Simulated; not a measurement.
# Collinear magnetic orders of CsNiCl3

Wanted: the moments of CsNiCl3 and the energy of each order that was tried.

Method: PBE with U = 6 eV on Ni d; plane-wave spin-polarised DFT, collinear, PAW, self-consistent single point; PAW set soft_1.

This is a report of a sequence of runs, with most program output left out.

## Step 1: The starting structure

The structure is hexagonal, space group P6_3/mmc (No. 194). The conventional cell has a = 7.118 Å, b = 7.118 Å, c = 5.909 Å, α = 90.00°, β = 90.00°, γ = 120.00°. Cs has 12 Cl at 3.56 to 3.69 Å nearest. Nearest to Ni lie 6 Cl at 2.41 Å. Nearest to Cl lie 2 Ni at 2.41 Å and 4 Cs at 3.56 to 3.69 Å. Farther neighbours and most contacts between anions are not listed.

## Step 2: Start 1: ferro ++

The first start has every moment pointing the same way.

input.yaml reads:

```yaml
crystal:
  lattice:
    - [7.1185, 0.0, 0.0]
    - [-3.55925, 6.1648018368, 0.0]
    - [0.0, 0.0, 5.9085]
  atoms:
    - { symbol: Cs, position: [0.3333333333, 0.6666666667, 0.75] }
    - { symbol: Cs, position: [0.6666666667, 0.3333333333, 0.25] }
    - { symbol: Ni, position: [0.0, 0.0, 0.0], spin: 2.0 }
    - { symbol: Ni, position: [0.0, 0.0, 0.5], spin: 2.0 }
    - { symbol: Cl, position: [0.15432, 0.30864, 0.25] }
    - { symbol: Cl, position: [0.84568, 0.15432, 0.75] }
    - { symbol: Cl, position: [0.69136, 0.84568, 0.25] }
    - { symbol: Cl, position: [0.84568, 0.69136, 0.75] }
    - { symbol: Cl, position: [0.15432, 0.84568, 0.25] }
    - { symbol: Cl, position: [0.30864, 0.15432, 0.75] }
magnetization:
  spin_polarized: true
kpoints:
  mp_grid: { grid: [4, 4, 4] }
hamiltonian:
  xc: pbe
  hubbard:
    sites: [{ species: Ni, l: d, u_eff: 6.0 }]
    projectors: ortho-atomic
  pseudopotentials: { kind: paw, paw: { folder: soft_1 } }
scf:
  occupations: { method: fermi_dirac, width: 0.05 }
checkpoint:
  write: ground.run
  compress: false
  write_wavefunctions: false
  write_every: 100000
```

On the command line:

```bash
> dft run input.yaml --threads 4 --pin off --max-ram 15360MiB --backend cpu --events-out ev --progress --plain --runs-dir out
```

Wall time 33 s (4 threads of Arm Neoverse V1, shared host); peak memory 1.3 GiB.

Site moment by atom:

| atom | site moment (μB) |
| --- | --- |
| Cs1 | 0.00 |
| Cs2 | 0.00 |
| Ni3 | 1.67 |
| Ni4 | 1.67 |
| Cl5 | 0.08 |
| Cl6 | 0.08 |
| Cl7 | 0.08 |
| Cl8 | 0.08 |
| Cl9 | 0.08 |
| Cl10 | 0.08 |

The run ends ferromagnetic, with moments up to 1.67 μB.

## Step 3: Order 2, typed as antiferro +−

Now an order with opposed moments, at the same cutoff and smearing.

To compare like with like, the orbital state of the lowest run so far is carried over.

Changes to input.yaml since step 2:

```diff
@@ -9,3 +9,3 @@
     - { symbol: Ni, position: [0.0, 0.0, 0.0], spin: 2.0 }
-    - { symbol: Ni, position: [0.0, 0.0, 0.5], spin: 2.0 }
+    - { symbol: Ni, position: [0.0, 0.0, 0.5], spin: -2.0 }
     - { symbol: Cl, position: [0.15432, 0.30864, 0.25] }
@@ -23,3 +23,34 @@
   hubbard:
-    sites: [{ species: Ni, l: d, u_eff: 6.0 }]
+    occupation_matrices:
+      a2_more:
+        matrix:
+          - [0.9975, 0.0, 0.0, 0.0, 0.0]
+          - [0.0, 0.9976, 0.0, 0.0, -0.0002]
+          - [0.0, 0.0, 0.9976, -0.0002, 0.0]
+          - [0.0, 0.0, -0.0002, 0.9979, 0.0]
+          - [0.0, -0.0002, 0.0, 0.0, 0.9979]
+      a2_less:
+        matrix:
+          - [0.9956, 0.0, 0.0, 0.0, 0.0]
+          - [0.0, 0.4564, 0.0, 0.0, -0.3791]
+          - [0.0, 0.0, 0.4564, -0.3791, 0.0]
+          - [0.0, 0.0, -0.3791, 0.7302, 0.0]
+          - [0.0, -0.3791, 0.0, 0.0, 0.7302]
+      a3_more:
+        matrix:
+          - [0.9975, 0.0, 0.0, 0.0, 0.0]
+          - [0.0, 0.9976, 0.0, 0.0, 0.0002]
+          - [0.0, 0.0, 0.9976, 0.0002, 0.0]
+          - [0.0, 0.0, 0.0002, 0.9979, 0.0]
+          - [0.0, 0.0002, 0.0, 0.0, 0.9979]
+      a3_less:
+        matrix:
+          - [0.9956, 0.0, 0.0, 0.0, 0.0]
+          - [0.0, 0.4564, 0.0, 0.0, 0.3791]
+          - [0.0, 0.0, 0.4564, 0.3791, 0.0]
+          - [0.0, 0.0, 0.3791, 0.7302, 0.0]
+          - [0.0, 0.3791, 0.0, 0.0, 0.7302]
+    sites:
+      - { site: 2, l: d, u_eff: 6.0, starting_ns: [{ spin: up, occupation_matrix: a2_more }, { spin: down, occupation_matrix: a2_less }] }
+      - { site: 3, l: d, u_eff: 6.0, starting_ns: [{ spin: up, occupation_matrix: a3_less }, { spin: down, occupation_matrix: a3_more }] }
     projectors: ortho-atomic
@@ -28,2 +59,3 @@
   occupations: { method: fermi_dirac, width: 0.05 }
+  lower_state_search: "off"
 checkpoint:
```

The job ended after 10 s (4 threads; peak memory 0.9 GiB).

Site moment by atom:

| atom | site moment (μB) |
| --- | --- |
| Cs1 | 0.00 |
| Cs2 | 0.00 |
| Ni3 | 1.67 |
| Ni4 | -1.67 |
| Cl5 | 0.00 |
| Cl6 | 0.00 |
| Cl7 | 0.00 |
| Cl8 | 0.00 |
| Cl9 | 0.00 |
| Cl10 | 0.00 |

The run ends antiferromagnetic, with moments up to 1.67 μB, 0.938 meV an atom below the first run in free energy.

## Step 4: Order 3, typed as ferro ++

The density is converged from the given moments; the state reached depends on that start.

An open shell under U can end in several orbital states, so this order is run again from the occupation matrices of the lowest run so far.

input.yaml reads:

```yaml
crystal:
  lattice:
    - [7.1185, 0.0, 0.0]
    - [-3.55925, 6.1648018368, 0.0]
    - [0.0, 0.0, 5.9085]
  atoms:
    - { symbol: Cs, position: [0.3333333333, 0.6666666667, 0.75] }
    - { symbol: Cs, position: [0.6666666667, 0.3333333333, 0.25] }
    - { symbol: Ni, position: [0.0, 0.0, 0.0], spin: 2.0 }
    - { symbol: Ni, position: [0.0, 0.0, 0.5], spin: 2.0 }
    - { symbol: Cl, position: [0.15432, 0.30864, 0.25] }
    - { symbol: Cl, position: [0.84568, 0.15432, 0.75] }
    - { symbol: Cl, position: [0.69136, 0.84568, 0.25] }
    - { symbol: Cl, position: [0.84568, 0.69136, 0.75] }
    - { symbol: Cl, position: [0.15432, 0.84568, 0.25] }
    - { symbol: Cl, position: [0.30864, 0.15432, 0.75] }
magnetization:
  spin_polarized: true
kpoints:
  mp_grid: { grid: [4, 4, 4] }
hamiltonian:
  xc: pbe
  hubbard:
    occupation_matrices:
      a2_more:
        matrix:
          - [0.9976, 0.0, 0.0, 0.0, 0.0]
          - [0.0, 0.9973, 0.0, 0.0, -0.0002]
          - [0.0, 0.0, 0.9973, -0.0002, 0.0]
          - [0.0, 0.0, -0.0002, 0.9979, 0.0]
          - [0.0, -0.0002, 0.0, 0.0, 0.9979]
      a2_less:
        matrix:
          - [0.9955, 0.0, 0.0, 0.0, 0.0]
          - [0.0, 0.4539, 0.0, 0.0, -0.3782]
          - [0.0, 0.0, 0.4539, -0.3782, 0.0]
          - [0.0, 0.0, -0.3782, 0.733, 0.0]
          - [0.0, -0.3782, 0.0, 0.0, 0.733]
      a3_more:
        matrix:
          - [0.9976, 0.0, 0.0, 0.0, 0.0]
          - [0.0, 0.9973, 0.0, 0.0, 0.0002]
          - [0.0, 0.0, 0.9973, 0.0002, 0.0]
          - [0.0, 0.0, 0.0002, 0.9979, 0.0]
          - [0.0, 0.0002, 0.0, 0.0, 0.9979]
      a3_less:
        matrix:
          - [0.9955, 0.0, 0.0, 0.0, 0.0]
          - [0.0, 0.4539, 0.0, 0.0, 0.3782]
          - [0.0, 0.0, 0.4539, 0.3782, 0.0]
          - [0.0, 0.0, 0.3782, 0.733, 0.0]
          - [0.0, 0.3782, 0.0, 0.0, 0.733]
    sites:
      - { site: 2, l: d, u_eff: 6.0, starting_ns: [{ spin: up, occupation_matrix: a2_more }, { spin: down, occupation_matrix: a2_less }] }
      - { site: 3, l: d, u_eff: 6.0, starting_ns: [{ spin: up, occupation_matrix: a3_more }, { spin: down, occupation_matrix: a3_less }] }
    projectors: ortho-atomic
  pseudopotentials: { kind: paw, paw: { folder: soft_1 } }
scf:
  occupations: { method: fermi_dirac, width: 0.05 }
  lower_state_search: "off"
checkpoint:
  write: ground.run
  compress: false
  write_wavefunctions: false
  write_every: 100000
```

Run time: 8.8 s. Hardware: 4 threads; peak memory 0.87 GiB.

Site moment by atom:

| atom | site moment (μB) |
| --- | --- |
| Cs1 | 0.00 |
| Cs2 | 0.00 |
| Ni3 | 1.67 |
| Ni4 | 1.67 |
| Cl5 | 0.08 |
| Cl6 | 0.08 |
| Cl7 | 0.08 |
| Cl8 | 0.08 |
| Cl9 | 0.08 |
| Cl10 | 0.08 |

The run ends ferromagnetic, with moments up to 1.67 μB.

It ends on the same state as the earlier run of this order.

## Step 5: The states side by side

Lowest of the starts tried; no proof of the ground state. Ranking, by row:

| typed order | final state | order kept | energy over the lowest (meV an atom) | energy (meV a magnetic atom) | largest moment (μB) | net moment (μB a cell) | atoms |
| --- | --- | --- | --- | --- | --- | --- | --- |
| antiferro +- | antiferromagnetic | yes | 0 | 0 | 1.667 | 0 | 10 |
| ferro ++ | ferromagnetic | yes | 0.938 | 4.69 | 1.668 | 4 | 10 |

## Step 6: What came out

| Quantity | Value |
| --- | --- |
| lowest state found | antiferromagnetic (typed antiferro +−) |
| largest site moment in that state | 1.67 μB |
| net moment a cell in that state | 0 μB |
| next state | ferromagnetic, 4.69 meV a magnetic atom higher |

What this shows: Of the runs that finished, the antiferromagnetic state from the start «antiferro +−» lies lowest, with moments up to 1.67 μB, 4.7 meV a magnetic atom below the next, a ferromagnetic state. The moments on Ni change by no more than 1 % between the orders, so they keep their size. A coupling run on the lowest state with moments reads a negative rotation (-0.87 meV a cell at q = (0.33, 0.33, 0.00) of its cell, a point of a coarse mesh), so another order, collinear or not, may lie lower; for orders in the ranking the self-consistent energies outweigh this reading.

**Limits.** Only 2 distinct collinear end states were compared; further patterns, canted and longer-period orders are not in the ranking. The cell is a database entry; whether it is the phase that this substance takes at low temperature was not checked, so the results belong to this structure alone. The program's own search for lower states was off in the run that this rests on.

[Logs and program files are shortened in this print: banners, set-up blocks, solver, clock and traceback lines can be left out without a mark of their own.]

[Logs are printed without paths, hosts, clocks, repeated set-up lines and the standing remarks that a program may print on its own settings, such as how far it seeks lower states.]

[Hosts, paths, dates, database ids (printed as entryN), source tags and the programs' standing remarks are cut or masked in the printed files.]

[Where a cell is said to come from a database of computed structures, the database is the Materials Project.]
